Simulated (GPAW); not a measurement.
# Co L₃-edge XANES of Co3Sn2S2 (R-3m)

What does one-electron theory with a core hole give for the Co L₃ edge of Co3Sn2S2 (R-3m)?

Main program and level: GPAW 26.7.0; X-ray absorption from dipole matrix elements to empty bands, plane-wave PAW LDA.

Most raw output is cut from this account.

## (1) Starting point

The structure is trigonal, space group R-3m (No. 166). Conventional cell: a = 5.357 Å, b = 5.357 Å, c = 13.127 Å, α = 90.00°, β = 90.00°, γ = 120.00°. Nearest to Sn lie 6 Co at 2.68 Å and 6 S at 3.16 Å. Nearest to Sn lie 6 Co at 2.68 Å and 2 S at 2.85 Å. Co has 2 S at 2.17 Å nearest. S has 3 Co at 2.17 Å and 4 Sn at 2.85 to 3.16 Å nearest. Farther neighbours and most contacts between anions are not listed.

As a file:

```cif
data_structure
_symmetry_space_group_name_H-M 'P 1'
_symmetry_Int_Tables_number 1
_cell_length_a 5.3586
_cell_length_b 5.3586
_cell_length_c 5.3586
_cell_angle_alpha 59.985
_cell_angle_beta 59.985
_cell_angle_gamma 59.985
_cell_volume 108.77
loop_
_atom_site_label
_atom_site_type_symbol
_atom_site_fract_x
_atom_site_fract_y
_atom_site_fract_z
_atom_site_occupancy
Sn1 Sn 0.00000 0.00000 0.00000 1
Sn2 Sn 0.50000 0.50000 0.50000 1
Co3 Co 0.00000 0.50000 0.00000 1
Co4 Co 0.50000 0.00000 0.00000 1
Co5 Co 0.00000 0.00000 0.50000 1
S6 S 0.71700 0.71700 0.71700 1
S7 S 0.28300 0.28300 0.28300 1
```

## (2) The field without a hole

A plain self-consistent run shows whether there is a gap and which moments survive; both decide the set-up of the core-hole run.

The input, scf.py:

```python
import numpy as np
from ase import Atoms
from ase.parallel import parprint, paropen
from gpaw import GPAW, PW, FermiDirac, Mixer, MixerDif, setup_paths
from gpaw.test import gen
setup_paths.insert(0, '.')
gen('Co', name='nch2p', xcname='LDA', corehole=(2, 1, 0), write_xml=True)
from gpaw.mpi import world
world.barrier()

atoms = Atoms('Sn2Co3S2',
    cell=[[2.678695, 1.54654528, 4.3758],
     [-2.678695, 1.54654528, 4.3758],
     [0, -3.09309056, 4.3758]],
    scaled_positions=[[0, 0, 0],
     [0.5, 0.5, 0.5],
     [0, 0.5, 0],
     [0.5, 0, 0],
     [0, 0, 0.5],
     [0.717, 0.717, 0.717],
     [0.283, 0.283, 0.283]],
    magmoms=[0.0, 0.0, 3.0, 3.0, 3.0, 0.0, 0.0],
    pbc=True)
atoms.calc = calc = GPAW(legacy_gpaw=True, mode=PW(430, force_complex_dtype=True), xc='LDA', setups={2: 'nch2p'},
    kpts={'size': (4, 4, 4), 'gamma': True}, occupations=FermiDirac(0.05),
    charge=0, mixer=MixerDif(0.05, 8, 50), maxiter=150,
    convergence={'density': 0.0001, 'eigenstates': 1e-6}, txt='scf.txt')
energy = atoms.get_potential_energy() + calc.get_reference_energy()
ef = calc.get_fermi_level()
out = dict(energy=energy, fermi=ef, forces=atoms.get_forces().tolist(), magmoms=atoms.get_magnetic_moments().tolist())
parprint(f'all-electron energy {energy:.4f} eV, Fermi level {ef:.4f} eV')
ev = np.array([[calc.get_eigenvalues(k, s) for k in range(len(calc.get_ibz_k_points()))] for s in range(calc.get_number_of_spins())])
out['homo'], out['lumo'], out['counts'] = ev[ev < ef].max(), ev[ev > ef].min(), sorted(set((ev < ef).sum((0, 2)).tolist()))
out['filled'] = (ev[:, 0] < ef).sum(1).tolist()
import json
with paropen('out.json', 'w') as f:
    json.dump(out, f)
```

Run with:

```bash
OMP_NUM_THREADS=1 mpirun -n 4 gpaw python scf.py
```

It took 2.4 min on 4 MPI ranks of Intel Xeon Platinum 8375C at 2.90GHz (Ice Lake), shared host; peak memory 0.36 GiB.

The mesh shows no gap, so the system is treated as a metal and the core electron is put at the Fermi level (neutral cell).

## (3) Cell without a hole, the energy reference

The photon energy needs a difference of total energies, so the cell and mesh of the coming hole run are first run without a hole.

This run holds the same structure in another cell (α 60.0 → 90.0°, β 60.0 → 120.0°, γ 60.0 → 120.0°).

scf.py: that of step 2 with these lines changed.

```diff
@@ -11,12 +11,12 @@
 atoms = Atoms('Sn2Co3S2',
-    cell=[[2.678695, 1.54654528, 4.3758],
-     [-2.678695, 1.54654528, 4.3758],
-     [0, -3.09309056, 4.3758]],
+    cell=[[-5.35739, 0, 0],
+     [2.678695, -4.63963584, 0],
+     [2.678695, 1.54654528, 4.3758]],
     scaled_positions=[[0, 0, 0],
+     [0, 0.5, 0.5],
+     [0.5, 0, 0.5],
+     [0, 0, 0.5],
      [0.5, 0.5, 0.5],
-     [0, 0.5, 0],
-     [0.5, 0, 0],
-     [0, 0, 0.5],
-     [0.717, 0.717, 0.717],
-     [0.283, 0.283, 0.283]],
+     [0.434, 0.717, 0.151],
+     [0.566, 0.283, 0.849]],
     magmoms=[0.0, 0.0, 3.0, 3.0, 3.0, 0.0, 0.0],
@@ -24,3 +24,3 @@
 atoms.calc = calc = GPAW(legacy_gpaw=True, mode=PW(430, force_complex_dtype=True), xc='LDA', setups={2: 'nch2p'},
-    kpts={'size': (4, 4, 4), 'gamma': True}, occupations=FermiDirac(0.05),
+    kpts={'size': (4, 4, 4), 'gamma': True}, occupations=FermiDirac(0.1),
     charge=0, mixer=MixerDif(0.05, 8, 50), maxiter=150,
```

Run time: 59 s. Hardware: 4 MPI ranks; peak memory 0.36 GiB; 3.9 min of CPU time.

Reference energy: -470944.568 eV with the cores included.

## (4) Spectrum with XCH, Co atom 3

The holes are 5.4 Å apart. In GPAW the data set carries the hole's charge, so charge=0 means a charged cell and charge=-1 a neutral one. The excited electron is kept in the cell, where it fills the lowest empty states and screens the hole. After the field has converged, empty bands are computed with the density fixed and the dipole matrix elements are summed.

The absorber has 2 S at 2.17 Å (linear, site symmetry 2/m).

The input, xas.py:

```python
import numpy as np
from ase import Atoms
from ase.parallel import parprint, paropen
from gpaw import GPAW, PW, FermiDirac, Mixer, MixerDif, setup_paths
from gpaw.test import gen
setup_paths.insert(0, '.')
gen('Co', name='fch2p', xcname='LDA', corehole=(2, 1, 1), write_xml=True)
from gpaw.mpi import world
world.barrier()

atoms = Atoms('Sn2Co3S2',
    cell=[[-5.35739, 0, 0],
     [2.678695, -4.63963584, 0],
     [2.678695, 1.54654528, 4.3758]],
    scaled_positions=[[0, 0, 0],
     [0, 0.5, 0.5],
     [0.5, 0, 0.5],
     [0, 0, 0.5],
     [0.5, 0.5, 0.5],
     [0.434, 0.717, 0.151],
     [0.566, 0.283, 0.849]],
    magmoms=[0.0, 0.0, 3.0, 3.0, 3.0, 0.0, 0.0],
    pbc=True)
atoms.calc = calc = GPAW(legacy_gpaw=True, mode=PW(430, force_complex_dtype=True), xc='LDA', setups={2: 'fch2p'},
    kpts={'size': (4, 4, 4), 'gamma': True}, occupations=FermiDirac(0.1),
    charge=-1, mixer=MixerDif(0.05, 8, 50), maxiter=150,
    convergence={'density': 0.0001, 'eigenstates': 1e-6}, txt='scf.txt')
energy = atoms.get_potential_energy() + calc.get_reference_energy()
ef = calc.get_fermi_level()
out = dict(energy=energy, fermi=ef, forces=atoms.get_forces().tolist(), magmoms=atoms.get_magnetic_moments().tolist())
parprint(f'all-electron energy {energy:.4f} eV, Fermi level {ef:.4f} eV')
ev = np.array([[calc.get_eigenvalues(k, s) for k in range(len(calc.get_ibz_k_points()))] for s in range(calc.get_number_of_spins())])
out['homo'], out['lumo'], out['counts'] = ev[ev < ef].max(), ev[ev > ef].min(), sorted(set((ev < ef).sum((0, 2)).tolist()))
out['filled'] = (ev[:, 0] < ef).sum(1).tolist()

from ase.units import Ha
from gpaw.xas import dipole_matrix_elements
nb = int(calc.get_number_of_electrons() / 2) + 83
top, nb = nb, nb + 8 + nb // 12
nscf = calc.fixed_density(kpts={'size': (5, 5, 5), 'gamma': True}, nbands=nb,
    convergence={'bands': top, 'eigenstates': 5e-3}, maxiter=60, txt='nscf.txt')
cell = atoms.cell.array
ops = [cell.T @ U.T @ np.linalg.inv(cell.T) for U in nscf.wfs.kd.symmetry.op_scc]
E = np.arange(-6, 34, 0.1)
fwhm = np.interp(E, [4, 25], [0.9, 3.5])
Y, X, zero, highest = 0, 0, 1e9, 1e9
for spin in range(nscf.get_number_of_spins()):
    wfs = nscf.wfs
    mine = wfs.bd.get_slice()  # this rank's bands
    A = dipole_matrix_elements(wfs.setups[2])
    eps = np.zeros((wfs.kd.nibzkpts, nb))
    d = np.zeros((3, A.shape[1], wfs.kd.nibzkpts, nb), complex)
    for kpt in wfs.kpt_u:
        if kpt.s == spin and 2 in kpt.P_ani:
            eps[kpt.k, mine] = kpt.eps_n * Ha
            d[:, :, kpt.k, mine] = (kpt.weight * wfs.nspins / 2) ** 0.5 * np.inner(A, kpt.P_ani[2])
    world.sum(eps)
    world.sum(d)
    T = np.einsum('amkn,bmkn->abkn', d, d.conj()).real
    T = sum(np.einsum('ai,ijkn,bj->abkn', R, T, R) for R in ops) / len(ops)
    empty = eps > ef
    zero, highest = min(zero, eps[empty].min()), min(highest, eps[:, top - 1].min())
    lines = [(eps, T, empty)] if spin == 0 else lines + [(eps, T, empty)]
for eps, T, empty in lines:
    f = np.einsum('aakn->akn', T).reshape(3, -1)
    x = eps.ravel() - zero
    w = np.interp(x, E, fwhm) / 2.35482
    g = np.exp(-0.5 * ((E[:, None] - x) / w) ** 2) / (w * (2 * np.pi) ** 0.5)
    Y = Y + (f * empty.ravel()) @ g.T
    X = X + (f * ~empty.ravel()) @ g.T
out.update(E=E.round(2).tolist(), xas=Y.tolist(), xes=X.tolist(), zero=zero, valid=highest - zero, nk=len(eps), nb=nb)
for i in range(0, len(E), 10):
    parprint(f'{E[i]:7.2f}', *(f'{v:10.3e}' for v in Y[:, i]))
import json
with paropen('out.json', 'w') as f:
    json.dump(out, f)
```

Run with:

```bash
OMP_NUM_THREADS=1 mpirun -n 4 gpaw python xas.py
```

Run time: 5.8 min. Hardware: 4 MPI ranks; peak memory 0.66 GiB; 23 min of CPU time.

The Co L₃ spectrum, Co atom 3, excited-electron core hole (neutral cell) (energy from the lowest empty level; intensity scaled to a mean of 1 over the first 20 eV; polarised curves are means over the symmetry-equivalent atoms):

```csv
E (eV),isotropic,ε ⊥ c,ε ∥ c
-2.00,0.00,0.00,0.00
-1.25,0.00,0.00,0.00
-0.50,0.61,0.60,0.61
0.25,3.28,3.13,3.59
1.00,2.72,2.60,2.96
1.75,2.65,2.56,2.83
2.50,1.78,1.71,1.90
3.25,1.82,1.70,2.04
4.00,1.23,1.30,1.09
4.75,0.54,0.58,0.45
5.50,0.52,0.53,0.52
6.25,0.55,0.53,0.59
7.00,0.81,0.79,0.87
7.75,0.91,0.91,0.89
8.50,0.83,0.85,0.81
9.25,0.78,0.77,0.80
10.00,0.76,0.74,0.78
10.75,0.77,0.77,0.78
11.50,0.76,0.77,0.75
12.25,0.69,0.69,0.67
13.00,0.63,0.63,0.61
13.75,0.62,0.63,0.60
14.50,0.63,0.64,0.60
15.25,0.63,0.64,0.60
16.00,0.64,0.64,0.63
16.75,0.64,0.64,0.64
17.50,0.61,0.61,0.62
18.25,0.56,0.56,0.57
19.00,0.53,0.52,0.53
19.75,0.51,0.51,0.51
20.50,0.52,0.52,0.51
21.25,0.54,0.55,0.53
22.00,0.58,0.60,0.56
22.75,0.62,0.64,0.60
23.50,0.65,0.66,0.63
24.25,0.66,0.66,0.65
25.00,0.65,0.65,0.64
25.75,0.64,0.65,0.63
26.50,0.63,0.64,0.61
27.25,0.62,0.63,0.60
28.00,0.61,0.63,0.59
28.75,0.61,0.63,0.59
29.50,0.62,0.63,0.60
30.25,0.62,0.63,0.61
31.00,0.62,0.62,0.63
31.75,0.62,0.61,0.63
```

Main maxima below 30 eV (height): 0.4 eV (3.36), 3.3 eV (1.83) and 7.6 eV (0.91). At an L edge the dipole rule selects empty d (and weakly s) states on the absorber, and the strong line at the onset measures the empty part of its d band. 2p–3d multiplets, which reshape such L edges, aren't in a one-electron spectrum.

The total-energy difference is 779.82 eV. One term is added: −5.03 eV, a third of the tabulated L₂–L₃ splitting, since the scalar-relativistic hole is their mean. The photon energy is then 774.79 eV. The tabulated edge of the element is 778.1 eV. The functional leaves an error of a few eV in such absolute values.

## (5) Spectrum with HCH, Co atom 3

The holes are 5.4 Å apart. The data set carries half a charge, which charge=0 leaves uncompensated but for the background. Half a hole is Slater's transition state, a compromise that weakens the attraction. After the field has converged, empty bands are computed with the density fixed and the dipole matrix elements are summed.

Changed against the first core-hole run: core hole from full to half.

xas.py: that of step 4 with these lines changed.

```diff
@@ -6,3 +6,3 @@
 setup_paths.insert(0, '.')
-gen('Co', name='fch2p', xcname='LDA', corehole=(2, 1, 1), write_xml=True)
+gen('Co', name='hch2p', xcname='LDA', corehole=(2, 1, 0.5), write_xml=True)
 from gpaw.mpi import world
@@ -23,5 +23,5 @@
     pbc=True)
-atoms.calc = calc = GPAW(legacy_gpaw=True, mode=PW(430, force_complex_dtype=True), xc='LDA', setups={2: 'fch2p'},
+atoms.calc = calc = GPAW(legacy_gpaw=True, mode=PW(430, force_complex_dtype=True), xc='LDA', setups={2: 'hch2p'},
     kpts={'size': (4, 4, 4), 'gamma': True}, occupations=FermiDirac(0.1),
-    charge=-1, mixer=MixerDif(0.05, 8, 50), maxiter=150,
+    charge=0, mixer=MixerDif(0.05, 8, 50), maxiter=150,
     convergence={'density': 0.0001, 'eigenstates': 1e-6}, txt='scf.txt')
```

Wall time 4.2 min (4 MPI ranks); peak memory 0.66 GiB.

```csv
E (eV),first run,this run
-2.0,0.00,0.00
-1.0,0.03,0.04
0.0,2.60,3.63
1.0,2.72,2.85
2.0,2.43,2.53
3.0,1.71,1.54
4.0,1.23,1.52
5.0,0.53,0.51
6.0,0.51,0.46
7.0,0.81,0.64
8.0,0.89,0.81
9.0,0.80,0.73
10.0,0.76,0.68
11.0,0.78,0.68
12.0,0.72,0.66
13.0,0.63,0.56
14.0,0.62,0.54
15.0,0.63,0.55
16.0,0.64,0.55
17.0,0.63,0.56
18.0,0.58,0.52
19.0,0.53,0.47
20.0,0.51,0.44
21.0,0.53,0.45
22.0,0.58,0.49
23.0,0.64,0.54
24.0,0.66,0.57
25.0,0.65,0.57
26.0,0.64,0.56
27.0,0.62,0.54
28.0,0.61,0.53
29.0,0.61,0.53
30.0,0.62,0.54
31.0,0.62,0.54
32.0,0.61,0.53
```

The scaled spectrum changes by 21 % r.m.s. The highest intensity below 24 eV goes from 0.4 eV (3.36) to 0.3 eV (4.68).

## (6) Summary of results

* absorber and edge: Co L₃, atom 3 of the ground-state input (counted from 1)
* surroundings: 2 S at 2.17 Å (linear, site symmetry 2/m)
* highest intensity below 24 eV: 0.4 eV above the zero, height 3.36
* photon energy of the zero, with the added terms: 774.8 eV (raw 779.8 eV; uncertain by a few eV)

What this shows: The Co L₃ edge of atom 3, with 2 S at 2.17 Å (linear, site symmetry 2/m), has its highest intensity of the first 24 eV at 0.4 eV above the zero, near 775 eV in photon energy (uncertain by a few eV), 3.4 times the mean level of the first 20 eV (Gaussian full width 0.9 eV up to 4 eV, rising linearly to 3.5 eV at 25 eV). Changing the core hole from full to half alters the shape by 21 % r.m.s., a modest effect on the whole. At the Co L₃ edge of atom 3 polarisation matters most near 0.5 eV, where the curves differ by 0.5 on this scale. The hole lies in one spin channel, while the script sums the empty states of both and takes the lower zero; where the two channels are split, this blurs and shifts the curve. One-electron theory leaves out the 2p–3d multiplets that shape measured L edges of 3d elements, and the L₂ edge isn't added. The unit cell's mesh shows no gap over 0.35 eV. That is right for a metallic compound; for a small-gap or correlated insulator it would be the fault of the functional or of the assumed magnetic order, and the hole would be screened too well. The starting moments shrank to 0.04 μB or less, so this is hardly a magnetic state. The holes are only 5.4 Å apart, so the shape is probably not converged with cell size; no larger cell was run here. The mesh is coarse (0.33 Å⁻¹ between points), so small maxima may be mesh ripples. The structure is a published determination, not relaxed.

[Logs are printed without paths, hosts, clocks, repeated set-up lines and the standing remarks that a program may print on its own settings, such as how far it seeks lower states.]

[Hosts, paths, dates, database ids (printed as entryN), source tags and the programs' standing remarks are cut or masked in the printed files.]

[Lists of maxima count a maximum above −3 eV only where it reaches 4 % of the highest in the window and stands out from its surroundings by 2 % of it (1.5 % where it reaches 55 %); shoulders and weaker maxima are passed over, and of the rest the first, up to two pre-edge ones and the few strongest are named.]
